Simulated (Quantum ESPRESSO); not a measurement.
# Near-edge structure at the O K edge of SrAs2O6 (P-31m), part 3 of 4

What does one-electron theory with a core hole give for the O K edge of SrAs2O6 (P-31m)?

Quantum ESPRESSO 7.5; X-ray absorption near-edge structure, plane-wave PAW LDA, one-electron final states by a Lanczos continued fraction.

So far. Step 2 (Ground state of the crystal): The mesh shows a gap of 3.53 eV, so the hole is first treated in a charged cell, without the excited electron. Step 3 (Spectrum without a core hole, O atom 4): Main maxima below 24 eV (height): 1.6 eV (1.98), 7.9 eV (2.19), 10.7 eV (1.39) and 14.7 eV (0.78). A K edge sees empty p states on the absorber.

## 8. Spectrum with FCH, O atom 4

The Lanczos recursion gives the spectrum without computing empty bands; each polarisation needs a run of its own on the full k mesh. xe0 is set between filled and empty states, and states below it are cut. The file of filecore holds the core orbital, taken from the hole-free data set.

The input, xspectra.in:

```
&input_xspectra
   calculation='xanes_dipole', edge='K'
   prefix='x', outdir='tmp', xiabs=3, xe0=6.8412
   xonly_plot=.false., x_save_file='xanes.sav'
   xniter=3000, xcheck_conv=20, xerror=0.005
   xcoordcrys=.false., xepsilon(1)=1, xepsilon(2)=0, xepsilon(3)=0
/
&plot
   xnepoint=413, xemin=-10, xemax=45, terminator=.true., cut_occ_states=.true.
   xgamma=0.4
/
&pseudos
   filecore='../O.wfc'
/
&cut_occ
   cut_desmooth=0.1, cut_stepl=0.05, cut_stepu=0.05, cut_ierror=1e-5
/
5 5 4 0 0 0
```

xspectra_1.in, as its differences from xspectra.in of step 8:

```diff
@@ -5,3 +5,3 @@
    xniter=3000, xcheck_conv=20, xerror=0.005
-   xcoordcrys=.false., xepsilon(1)=1, xepsilon(2)=0, xepsilon(3)=0
+   xcoordcrys=.false., xepsilon(1)=0, xepsilon(2)=1, xepsilon(3)=0
 /
```

xspectra_2.in, as its differences from xspectra_1.in of step 8:

```diff
@@ -5,3 +5,3 @@
    xniter=3000, xcheck_conv=20, xerror=0.005
-   xcoordcrys=.false., xepsilon(1)=0, xepsilon(2)=1, xepsilon(3)=0
+   xcoordcrys=.false., xepsilon(1)=0, xepsilon(2)=0, xepsilon(3)=1
 /
```

On the command line:

```console
> OMP_NUM_THREADS=1 mpirun --oversubscribe --bind-to none -np 4 xspectra.x -nk 4 -in xspectra.in > xspectra.out
```

The log of the run:

```text
     [... banner and references ...]
Reading input_file

     calculation: xanes_dipole

     xepsilon  [cartesian coordinates]:   1.000000   0.000000   0.000000

     xonly_plot: FALSE
        => complete calculation: Lanczos + spectrum plot

     filecore (core-wavefunction file): ../O.wfc

     main plot parameters:
        cut_occ_states: TRUE
        gamma_mode:  constant
        -> using xgamma [eV]:  0.40
        xemin [eV]: -10.00
        xemax [eV]:  45.00
        xnepoint:  413
        xe0 [eV]:   6.841200 (energy zero read in input file)

     WARNING: variable ef_r is obsolete

                      Reading SCF save directory: x.save

     tmp/x.save/

     Exchange-correlation= PZ
                           (   1   1   0   0   0   0   0)

     G-vector sticks info

                           Getting the Fermi energy

     From SCF save directory:
        ehomo [eV]:    5.4008 (highest occupied level)
        elumo [eV]:    8.2815 (lowest occupied level)
        ef    [eV]:    5.4008

     -> ef (in eV) will be written in x_save_file

                           Energy zero of the spectrum

     -> ef will NOT be used as energy zero of the spectrum
       (because xe0 read in input file)

     G-vector sticks info

     bravais-lattice index     =            0
     lattice parameter (alat)  =       9.2190  a.u.
     unit-cell volume          =     758.1981 (a.u.)^3
     number of atoms/cell      =            9
     number of atomic types    =            4
     number of electrons       =        56.00
     number of Kohn-Sham states=           32
     kinetic-energy cutoff     =      50.0000  Ry
     charge density cutoff     =     360.0000  Ry
     Exchange-correlation= PZ
                           (   1   1   0   0   0   0   0)

     celldm(1)=   9.219037  celldm(2)=   0.000000  celldm(3)=   0.000000
     celldm(4)=   0.000000  celldm(5)=   0.000000  celldm(6)=   0.000000

     crystal axes: (cart. coord. in units of alat)
               a(1) = (   1.000000   0.000000   0.000000 )
               a(2) = (  -0.500000   0.866025   0.000000 )
               a(3) = (   0.000000   0.000000   1.117366 )

     reciprocal axes: (cart. coord. in units 2 pi/alat)
               b(1) = (  1.000000  0.577350 -0.000000 )
               b(2) = (  0.000000  1.154701  0.000000 )
               b(3) = (  0.000000 -0.000000  0.894962 )

     PseudoPot. #1 for Sr:     Pseudo is Projector augmented-wave + core cor, Zval = 10.0

     PseudoPot. #2 for As:     Pseudo is Projector augmented-wave + core cor, Zval =  5.0

     ../pp/O.lda-n-kjpaw-1sch.UPF
     Pseudo is Projector augmented-wave + core cor, Zval =  7.0
     Shape of augmentation charge: PSQ
     Using radial grid of 1095 points,  4 beta functions with:
                l(1) =   0
                l(2) =   0
                l(3) =   1
                l(4) =   1
     Q(r) pseudized with 0 coefficients

     ../pp/O.lda-n-kjpaw.UPF
     Pseudo is Projector augmented-wave + core cor, Zval =  6.0
     Shape of augmentation charge: PSQ
     Using radial grid of 1095 points,  4 beta functions with:
                l(1) =   0
                l(2) =   0
                l(3) =   1
                l(4) =   1
     Q(r) pseudized with 0 coefficients

     atomic species   valence    mass     pseudopotential
     Sr               10.00     1.00000     Sr( 1.00)
     As                5.00     1.00000     As( 1.00)
     O0                7.00     1.00000     O ( 1.00)
     O                 6.00     1.00000     O ( 1.00)

      2 Sym. Ops. (no inversion) found

   Cartesian axes

     site n.     atom                  positions (alat units)
         1        Sr     tau(   1) = (   0.0000000   0.0000000   0.0000000  )
         2        As     tau(   2) = (   0.5000000   0.2886751   0.5586829  )
         3        As     tau(   3) = (  -0.0000000   0.5773503   0.5586829  )
         4        O0     tau(   4) = (   0.6164459   0.0000000   0.7716524  )
         5        O      tau(   5) = (   0.3835541   0.0000000   0.3457134  )
         6        O      tau(   6) = (   0.3082229   0.5338578   0.3457134  )
         7        O      tau(   7) = (   0.1917771   0.3321676   0.7716524  )
         8        O      tau(   8) = (  -0.1917771   0.3321676   0.3457134  )
         9        O      tau(   9) = (  -0.3082229   0.5338578   0.7716524  )

     number of k points=   100

     Number of k-points >= 100: set verbosity='high' to print them.

     Dense  grid:    87453 G-vectors     FFT dimensions: (  60,  60,  64)

     Smooth grid:    36257 G-vectors     FFT dimensions: (  45,  45,  48)

     The potential is recalculated from file :
     tmp/x.save/charge-density

     Starting wfcs are   40 atomic wfcs
     Checking if some PAW data can be deallocated...

               Reading core wavefunction file for the absorbing atom

     ../O.wfc successfully read

                              Attributing the PAW radii
                     for the absorbing atom [units: Bohr radius]

        PAW proj 1: r_paw(l= 0)= 1.95  (1.5*r_cut)
        PAW proj 2: r_paw(l= 0)= 1.95  (1.5*r_cut)
        PAW proj 3: r_paw(l= 1)= 2.03  (1.5*r_cut)
        PAW proj 4: r_paw(l= 1)= 2.03  (1.5*r_cut)

        NB: The calculation will not necessary use all these r_paw values.
            - For a edge in the electric-dipole approximation,
              only the r_paw(l=1) values are used.
            - For a K edge in the electric-quadrupole approximation,
              only the r_paw(l=2) values are used.

            - For a L2 or L3 edge in the electric-quadrupole approximation,

              all projectors (s, p and d) are used.

                          Starting XANES calculation
                     in the electric dipole approximation

     Method of calculation based on the Lanczos recursion algorithm
        - STEP 1: Construction of a kpoint-dependent Lanczos basis,
          in which the Hamiltonian is tridiagonal (each 'iter'
          corresponds to the calculation of one more Lanczos vector)
        - STEP 2: Calculation of the cross-section as a continued fraction
          averaged over the k-points.

     ... Begin STEP 1 ...

        Radial transition matrix element(s) used in the calculation of the
        initial vector of the Lanczos basis (|tilde{phi}_abs> normalized)
        | For PAW proj. (l=1) #1: radial matrix element =   0.161351071
        | For PAW proj. (l=1) #2: radial matrix element =   0.207521030

NB: the    25 k-point are not all listed below because npool=  4
        |-------------------------------------------------------------
        ! k-point #     1:  ( 0.0000,  0.0000,  0.0000),  0.0200,   1
        |-------------------------------------------------------------
 okvan= T
        |   Norm of the initial Lanczos vector: 0.11105989E+00
        |   Estimated error at iter     20:   1.00507391
        |   Estimated error at iter     40:   0.34633164
        |   Estimated error at iter     60:   0.16655217
        |   Estimated error at iter     80:   0.31669471
        |   Estimated error at iter    100:   0.18212588
[...]
!   => CONVERGED at iter    300 with error=  0.00482379
        |-------------------------------------------------------------
        ! k-point #     2:  ( 0.0000,  0.0000,  0.2237),  0.0200,   1
        |-------------------------------------------------------------
 okvan= T
        |   Norm of the initial Lanczos vector: 0.11108207E+00
[...]
!   => CONVERGED at iter    320 with error=  0.00484068
        |-------------------------------------------------------------
     [... 22 further k-points ...]
        ! k-point #    25:  ( 0.2000,  0.3464,  0.0000),  0.0200,   1
        |-------------------------------------------------------------
 okvan= T
        |   Norm of the initial Lanczos vector: 0.11106848E+00
[...]
|   Estimated error at iter    460:   0.00511993
        |   Estimated error at iter    480:   0.00508337
        |   Estimated error at iter    500:   0.00517999
        !   => CONVERGED at iter    520 with error=  0.00170200

     Results of STEP 1 successfully written in x_save_file
     x_save_file name:
     ->  xanes.sav
     x_save_file version:  2

     ... End STEP 1 ...

     ... Begin STEP 2 ...

     The spectrum is calculated using the following parameters:
        xe0 [eV]:    6.8412
        the occupied states are elimintate from the spectrum
        xemin [eV]: -10.00
        xemax [eV]:  45.00
        xnepoint:  413
        constant broadening parameter [eV]:    0.400
        Core level energy [eV]:  -543.1
         (from electron binding energy of neutral atoms in X-ray data booklet)

     Cross-section successfully written in xanes.dat

     ... End STEP 2 ...

                                END JOB XSpectra
```

Wall time 83 s (4 MPI ranks of Intel Xeon Platinum 8559C (Emerald Rapids), shared host); peak memory 0.15 GiB; 5.5 min of CPU time.

The O K spectrum, O atom 4, full core hole (charged cell) (energy from the lowest empty level; intensity scaled to a mean of 1 over the first 20 eV; the points at xe0, where the cut of filled states can leave a spike, are interpolated; polarised curves are means over the symmetry-equivalent atoms):

```
E (eV)  isotropic  ε ⊥ c  ε ∥ c
 -2.00       0.07   0.08   0.06
 -1.25       0.11   0.13   0.09
 -0.50       0.21   0.24   0.16
  0.25       0.61   0.69   0.44
  1.00       1.94   2.36   1.09
  1.75       2.08   2.31   1.63
  2.50       0.58   0.63   0.49
  3.25       0.32   0.33   0.29
  4.00       0.44   0.44   0.46
  4.75       1.00   0.92   1.16
  5.50       1.42   1.40   1.44
  6.25       1.92   2.00   1.75
  7.00       2.36   2.58   1.93
  7.75       2.12   2.08   2.21
  8.50       1.81   1.71   2.03
  9.25       1.44   1.58   1.18
 10.00       0.92   0.95   0.88
 10.75       0.96   1.01   0.86
 11.50       0.93   0.93   0.92
 12.25       0.68   0.63   0.79
 13.00       0.70   0.57   0.95
 13.75       0.58   0.52   0.70
 14.50       0.48   0.44   0.54
 15.25       0.68   0.70   0.63
 16.00       0.55   0.53   0.57
 16.75       0.51   0.46   0.62
 17.50       0.51   0.48   0.56
 18.25       0.49   0.44   0.59
 19.00       0.48   0.45   0.53
 19.75       0.47   0.43   0.54
 20.50       0.51   0.47   0.59
 21.25       0.54   0.55   0.54
 22.00       0.58   0.56   0.63
 22.75       0.58   0.54   0.65
 23.50       0.60   0.56   0.68
 24.25       0.63   0.59   0.72
 25.00       0.72   0.67   0.82
 25.75       0.71   0.70   0.74
 26.50       0.94   0.99   0.85
 27.25       0.79   0.82   0.73
 28.00       0.77   0.82   0.67
 28.75       0.82   0.87   0.72
 29.50       0.81   0.85   0.75
 30.25       0.76   0.75   0.77
 31.00       0.65   0.65   0.64
 31.75       0.60   0.63   0.53
```

Main maxima below 24 eV (height): 1.5 eV (2.28), 7.0 eV (2.37), 11.1 eV (1.02), 15.3 eV (0.68) and 18.6 eV (0.52). 

The hole costs E(hole) − E(ground) = 526.35 eV, and the lowest empty level of the hole cell lies at 8.28 eV, which puts the zero at 534.63 eV. One term is added: -8.83 eV, since the hole is spin-paired here and a spin-polarised one costs that much less in the free atom (computed apart). The photon energy is then 525.80 eV. The functional and the charged cell's background leave an error in such absolute values: in the free atom LDA prices this hole 4.1 eV below PBE (computed apart), and PBE is itself good to a few eV.

## 9. Another broadening

The final state's lifetime shortens with energy, so measured features broaden above the edge; the saved Lanczos coefficients are redrawn with a width that grows.

The input, xspectra_plot.in:

```
&input_xspectra
   calculation='xanes_dipole', edge='K'
   prefix='x', outdir='tmp', xiabs=3, xe0=6.8412
   xonly_plot=.true., x_save_file='xanes.sav'
   xniter=3000, xcheck_conv=20, xerror=0.005
   xcoordcrys=.false., xepsilon(1)=1, xepsilon(2)=0, xepsilon(3)=0
/
&plot
   xnepoint=413, xemin=-10, xemax=45, terminator=.true., cut_occ_states=.true.
   gamma_mode='variable', gamma_energy(1)=4, gamma_energy(2)=25, gamma_value(1)=0.3, gamma_value(2)=2.5
/
&pseudos
   filecore='../O.wfc'
/
&cut_occ
   cut_desmooth=0.1, cut_stepl=0.05, cut_stepu=0.05, cut_ierror=1e-5
/
5 5 4 0 0 0
```

On the command line:

```console
> OMP_NUM_THREADS=1 xspectra.x -in xspectra_plot.in > xspectra_plot.out
```

The log of the run:

```text
     [... banner and references ...]
Reading input_file
     -------------------------------------------------------------------------

     calculation: xanes_dipole

     xonly_plot: TRUE
        => only the spectrum plot

     main plot parameters:
        cut_occ_states: TRUE
        gamma_mode:  variable
        -> first, constant up to point ( 4.00, 0.30) [eV]
        -> then, linear up to point (25.00, 2.50) [eV]
        -> finally, constant up to xemax
        xemin [eV]: -10.00
        xemax [eV]:  45.00
        xnepoint:  413
[...]
xemin [eV]: -10.00
        xemax [eV]:  45.00
        xnepoint:  413
        energy-dependent broadening parameter:
         -> first, constant up to point ( 4.00, 0.30) [eV]
         -> then, linear up to point (25.00, 2.50) [eV]
         -> finally, constant up to xemax
        Core level energy [eV]:  -543.1
         (from electron binding energy of neutral atoms in X-ray data booklet)

     Cross-section successfully written in xanes.dat

     -------------------------------------------------------------------------
                                END JOB XSpectra
     -------------------------------------------------------------------------
[key lines of the parts left out:]
Fermi level [eV]:   5.4008
```

Run time: 4.9 s. Hardware: 1 MPI rank; peak memory 0.05 GiB.

With a Lorentzian half width 0.3 eV up to 4 eV, rising linearly to 2.5 eV at 25 eV (counted from xe0, 1.4 eV below the zero used here), the maxima are 1.6 eV (2.56) and 7.0 eV (2.02).

## 10. Another broadening

The saved Lanczos coefficients are redrawn with another constant width, to see how the features depend on it.

xspectra_plot.in: that of step 9 with these lines changed.

```diff
@@ -9,3 +9,3 @@
    xnepoint=413, xemin=-10, xemax=45, terminator=.true., cut_occ_states=.true.
-   gamma_mode='variable', gamma_energy(1)=4, gamma_energy(2)=25, gamma_value(1)=0.3, gamma_value(2)=2.5
+   xgamma=0.15
 /
```

The log of the run:

```text
     [... banner and references ...]
Reading input_file
     -------------------------------------------------------------------------

     calculation: xanes_dipole

     xonly_plot: TRUE
        => only the spectrum plot

     main plot parameters:
        cut_occ_states: TRUE
        gamma_mode:  constant
        -> using xgamma [eV]:  0.15
        xemin [eV]: -10.00
        xemax [eV]:  45.00
        xnepoint:  413
        xe0 [eV]:   6.841200 (energy zero read in input file)

     WARNING: variable ef_r is obsolete

[...]
Using the following parameters:
        xe0 [eV]:    6.8412
        the occupied states are elimintate from the spectrum
        xemin [eV]: -10.00
        xemax [eV]:  45.00
        xnepoint:  413
        constant broadening parameter [eV]:    0.150
        Core level energy [eV]:  -543.1
         (from electron binding energy of neutral atoms in X-ray data booklet)

     Cross-section successfully written in xanes.dat

     -------------------------------------------------------------------------
                                END JOB XSpectra
     -------------------------------------------------------------------------
[key lines of the parts left out:]
Fermi level [eV]:   5.4008
```

Elapsed: 4.9 s, on 1 MPI rank; peak memory 0.05 GiB.

With a Lorentzian half width 0.15 eV, the maxima are 1.2 eV (3.01), 1.6 eV (3.38), 6.0 eV (1.93), 7.0 eV (2.74), 7.6 eV (2.46) and 8.6 eV (1.98).

[end of part 3 of 4]

[Banner, clock and machine lines of the logs are left out without a mark of their own.]

[Logs are printed without paths, hosts, clocks, repeated set-up lines and the standing remarks that a program may print on its own settings, such as how far it seeks lower states.]

[Hosts, paths, dates, database ids (printed as entryN), source tags and the programs' standing remarks are cut or masked in the printed files.]

[Lists of maxima count a maximum above −3 eV only where it reaches 4 % of the highest in the window and stands out from its surroundings by 2 % of it (1.5 % where it reaches 55 %); shoulders and weaker maxima are passed over, and of the rest the first, up to two pre-edge ones and the few strongest are named.]
